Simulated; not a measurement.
**BeSe (F-43m): refractive index against wavelength**

The refractive index of BeSe (F-43m) below the direct gap (4.69 eV on the mesh) is read from one computed spectrum, n = √(Re ε).

Symmetry: F-43m, No. 216, cubic system. The conventional cell has a = 5.070 Å, b = 5.070 Å, c = 5.070 Å, α = 90.00°, β = 90.00°, γ = 90.00°. Se on site c is surrounded by 4 Be at 2.20 Å. Be on site a has 4 Se at 2.20 Å as nearest neighbours.

Method: PBE, independent particles, k-mesh 12×12×12 with interpolation inside its cells, Gaussian parameter 0.15 eV.

Launch of the response step: `dft run input.yaml --threads 4 --pin off --max-ram 8192MiB --backend cpu --events-out ev --progress --plain --runs-dir out`. The run took 4 s, on 4 threads of Arm Neoverse V2 (shared host).

```
wavelength (nm)  photon energy E (eV)       n
           1064                 1.165  2.5879
            850                 1.459  2.6078
            700                 1.771       ?
            633                 1.959  2.6546
            532                 2.331  2.7019
            450                 2.755  2.7725
            405                 3.061  2.8374
```

In the single-oscillator model n² − 1 = E₀E_d/(E₀² − E²), so 1/(n² − 1) = E₀/E_d − E²/(E₀E_d) is linear in E².

Working, on the rows shown:

| x = E² (eV²) | y = 1/(n² − 1) |
| --- | --- |
| 1.35784 | 0.175524 |
| 2.12762 | 0.172395 |
| 3.83641 | 0.165374 |
| 5.43137 | 0.158724 |
| 7.59115 | 0.149549 |
| 9.37179 | 0.141827 |

Means: x̄ = 4.9527, ȳ = 0.16057. Σ(x − x̄)(y − ȳ) = -0.2053, Σ(x − x̄)² = 48.87. Slope = -0.2053 / 48.87 = -0.004201; intercept = ȳ − slope · x̄ = 0.18137. Turned back into n, the line misses the rows shown by at most 0.0015.

Problem. Fill in the last column of the withheld row.

Solution. At x = 3.1372 the line gives y = 0.16819, that is 2.6354. The run gave 2.6350, so the interpolation is off by 0.00044, 0.2 % of the range in the table.

Refitted with all rows, the slope is -0.004203 and the intercept 0.18139. These give E₀ = √(intercept/−slope) = 6.57 eV and E_d = E₀/intercept = 36.2 eV; E₀ is 1.4 times the direct gap. The electronic limit at long wavelengths, without lattice vibrations, is n = √(1 + 1/intercept) = 2.552. The cell comes from an older database entry, whose edges can be off by a per cent or so. Excitons are left out and so are local fields; PBE gaps are as a rule too small. Spin-orbit coupling is left out.

[Logs are printed without paths, hosts, clocks, repeated set-up lines and the standing remarks that a program may print on its own settings, such as how far it seeks lower states.]
